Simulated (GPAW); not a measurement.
# HfS2: what the settings do to the optical spectrum

Aim: to see which settings the spectrum of HfS2 depends on, and what each costs.

Program: GPAW 26.7.0. Level of theory: DFT, PBE, plane-wave PAW (GPAW data sets), scalar-relativistic, RPA, optical limit. Results are calculated unless marked as measured.

Report form: the programs' logs are mostly left out.

## 1. The starting structure

It takes space group P-3m1 (No. 164, trigonal). Conventional cell: a = 3.640 Å, b = 3.640 Å, c = 6.056 Å, α = 90.00°, β = 90.00°, γ = 120.00°. Nearest to Hf lie 6 S at 2.54 Å. S has 3 Hf at 2.54 Å nearest. Farther neighbours and most contacts between anions are not listed.

## 2. Ground state

First the ground state: is it a metal or has it a gap?

This step: DFT, PBE, plane-wave PAW (GPAW data sets), scalar-relativistic, ground state (GPAW 26.7.0).

Input file gs.py:

```python
from ase import Atoms
from ase.dft.bandgap import bandgap
from gpaw import GPAW, PW, FermiDirac

atoms = Atoms(['Hf', 'S', 'S'],
              cell=[[3.639664179986, 0.000000000000, 0.000000000000],
                    [-1.819832089993, 3.152041641112, 0.000000000000],
                    [0.000000000000, 0.000000000000, 6.055562470000]],
              scaled_positions=[[0.000000000000, 0.000000000000, 0.000000000000],
                                [0.333333333333, 0.666666666667, 0.236047950000],
                                [0.666666666667, 0.333333333333, 0.763952050000]],
              pbc=[True, True, True])
atoms.calc = GPAW(mode=PW(500), xc='PBE', kpts={'size': (7, 7, 4), 'gamma': True},
                  occupations=FermiDirac(0.05), maxiter=150, txt='gs.txt')
print('energy (eV)', atoms.get_potential_energy())
print('Fermi level (eV)', atoms.calc.get_fermi_level())
print('valence electrons', atoms.calc.get_number_of_electrons())
print('gap (eV)', bandgap(atoms.calc, output=None)[0])
print('direct gap (eV)', bandgap(atoms.calc, direct=True, output=None)[0])
atoms.calc.write('gs.gpw')
```

The run is started by

```sh
> OMP_NUM_THREADS=1 python gs.py
```

The job ended after 11 s (1 thread of Arm Neoverse V2, shared host; peak memory 0.16 GiB).

This step gave:

| Quantity | Value |
| --- | --- |
| energy | -20.41 eV |
| Fermi energy | 5.425 eV |
| gap on the k-mesh | 1.240 eV |
| direct gap on the mesh | 1.923 eV |
| electrons | 24 |

There is a gap, 1.24 eV on this mesh (points off the mesh can give less), so no carriers' term is needed.

## 3. Bands for the response

At the fixed density, many empty bands are solved on the mesh of the response, since the spectrum sums over them.

This step: DFT, PBE, plane-wave PAW (GPAW data sets), scalar-relativistic, bands at fixed density (GPAW 26.7.0).

Input file nscf.py:

```python
from ase.dft.bandgap import bandgap
from gpaw import GPAW, FermiDirac

calc = GPAW('gs.gpw').fixed_density(kpts={'size': (10, 10, 5), 'gamma': True}, nbands=52, convergence={'bands': 46},
                                    occupations=FermiDirac(0.001), txt='nscf.txt')
print('gap (eV)', bandgap(calc, output=None)[0])
print('direct gap (eV)', bandgap(calc, direct=True, output=None)[0])
print('top band over the Fermi level (eV)', min(calc.get_eigenvalues(kpt=k)[45] for k in range(len(calc.get_ibz_k_points()))) - calc.get_fermi_level())
calc.write('full.gpw', mode='all')
```

The run is started by

```sh
> OMP_NUM_THREADS=1 python nscf.py
```

It took 75 s on 1 thread; peak memory 0.26 GiB.

Numbers from this step:

```
gap on the k-mesh      : 1.214 eV
direct gap on the mesh : 1.956 eV
```

## 4. Dielectric function, RPA

Transitions between filled and empty bands, summed over the zone, give the optical response, so mesh, band count and broadening shape it.

The induced potential is part of this response.

This step: DFT, PBE, plane-wave PAW (GPAW data sets), scalar-relativistic, RPA, optical limit (GPAW 26.7.0).

Input file df.py:

```python
from gpaw.response.df import DielectricFunction

df = DielectricFunction('full.gpw', frequencies={'type': 'nonlinear', 'domega0': 0.03, 'omega2': 8},
                        ecut=60,
                        eta=0.1,
                        nbands=46,
                        txt='df.txt')
for direction in ['x', 'z']:
    df.get_dielectric_function(xc='RPA', direction=direction, filename=f'df_{direction}.csv')
```

The run is started by

```sh
> OMP_NUM_THREADS=1 python df.py
```

The job ended after 12 s (1 thread; peak memory 0.34 GiB).

Numbers from this step:

| Property | Result |
| --- | --- |
| electronic dielectric constant ε∞, mean over x, y and z (by symmetry where fewer were run) | 7.138 |
| main peak of Im epsilon, first axis | 2.608 eV |

The Im ε has structure finer than the step of the table below, so its rows give means over 1 eV, whole bins alone (the curve runs from 0 to 21.9 eV). Peaks (eV: height): E ∥ x 2.6: 17.4, 3.4: 8.82, 6.3: 8.59; E ∥ z 2.5: 1.96, 3.5: 1.83, 6.0: 2.23, 9.8: 5.60, 14.0: 2.24.

Values under the direct gap are tails of Lorentzian lines. The Im ε by photon energy; means over each step:

```tsv
photon energy (eV)	E ∥ x	E ∥ z
1	0.209	0.0373
2	5.13	0.740
3	9.71	1.30
4	3.45	1.14
5	4.69	1.29
6	7.50	1.76
7	6.80	2.11
8	4.32	3.50
9	3.62	3.93
10	2.94	4.91
11	1.63	3.90
12	1.20	2.12
13	1.29	1.62
14	1.35	2.05
15	1.22	1.71
16	1.03	1.45
17	0.792	1.20
18	0.677	1.00
19	0.528	0.745
20	0.451	0.537
21	0.397	0.391
```

## 5. ALDA kernel

ALDA on top of RPA lets exchange and correlation respond too.

This step: DFT, PBE, plane-wave PAW (GPAW data sets), scalar-relativistic, linear-response TDDFT with the ALDA kernel, optical limit (GPAW 26.7.0).

Edit df.py of step 4 so:

```diff
@@ -8,2 +8,2 @@
 for direction in ['x', 'z']:
-    df.get_dielectric_function(xc='RPA', direction=direction, filename=f'df_{direction}.csv')
+    df.get_dielectric_function(xc='ALDA', direction=direction, filename=f'df_{direction}.csv')
```

The run is started by

```sh
> OMP_NUM_THREADS=1 python df.py
```

Wall time 17 s (1 thread); peak memory 0.96 GiB.

Numbers from this step:

- electronic dielectric constant ε∞, mean over x, y and z (by symmetry where fewer were run): 7.373
- main peak of Im epsilon, first axis: 2.586 eV

The Im ε, E ∥ x has structure finer than the step of the table below, so its rows give means over 0.5 eV, whole bins alone (the curve runs from 0 to 21.9 eV). Peaks (eV: height): base run 2.62: 17.4, 3.43: 8.82, 6.28: 8.59; ALDA kernel 2.59: 18.0, 3.26: 8.38, 6.28: 9.11.

The runs together, line E ∥ x. The Im ε, E ∥ x by photon energy; means over each step:

```tsv
photon energy (eV)	base run	ALDA kernel
0.5	0.0733	0.0764
1.0	0.189	0.197
1.5	0.515	0.543
2.0	3.55	3.81
2.5	14.5	15.2
3.0	7.10	7.19
3.5	6.59	6.19
4.0	2.77	2.71
4.5	3.54	3.66
5.0	4.43	4.75
5.5	6.87	7.56
6.0	7.21	7.88
6.5	8.03	8.36
7.0	6.87	6.89
7.5	5.10	5.01
8.0	4.37	4.43
8.5	4.03	4.10
9.0	3.55	3.55
9.5	3.30	3.31
10.0	2.99	2.94
10.5	2.40	2.36
11.0	1.55	1.53
11.5	1.12	1.16
12.0	1.23	1.30
12.5	1.20	1.31
13.0	1.30	1.42
13.5	1.39	1.51
14.0	1.41	1.50
14.5	1.20	1.29
15.0	1.20	1.29
15.5	1.20	1.27
16.0	0.990	1.04
16.5	0.926	0.943
17.0	0.764	0.782
17.5	0.764	0.768
18.0	0.650	0.630
18.5	0.606	0.551
19.0	0.522	0.486
19.5	0.509	0.477
20.0	0.443	0.406
20.5	0.413	0.382
21.0	0.393	0.354
21.5	0.386	0.338
```

ε∞ goes from 7.14 to 7.37 and the main peak goes from 2.61 to 2.59 eV, at about the same cost with the bands' step included (this step alone took 17 s, against 12 s).

## 6. Summary of results

| Property | Result |
| --- | --- |
| electronic dielectric constant ε∞, mean over x, y and z (by symmetry where fewer were run) (RPA) | 7.14 |
| main peak of Im epsilon, first axis | 2.61 eV |

ε∞ moves in “ALDA kernel” (+3 %). On the mesh the gap is 1.21 eV and the least direct gap 1.96 eV, so on this mesh the band edges lie at different points. In the base spectrum excitons and phonon-assisted transitions are missing; PBE gaps are as a rule too small, which pulls the onset down and ε∞ up. Spin-orbit coupling is left out although heavy atoms are present. The sum runs over mesh points, so small or evenly spaced maxima can still be ripples of the mesh. The mesh misses the corner K of the hexagonal zone, so gaps read from it can be too wide where band edges lie there. In this version of GPAW the matrix elements of the optical limit are incomplete, which can lower ε − 1 by up to a tenth where first-row anions or d states rule, and shift it by more in d metals.

[Machine, clock and banner lines and Python warnings are left out of the logs.]

[Logs are printed without paths, hosts, clocks, repeated set-up lines and the standing remarks that a program may print on its own settings, such as how far it seeks lower states.]

[Hosts, paths, dates, database ids (printed as entryN), source tags and the programs' standing remarks are cut or masked in the printed files.]
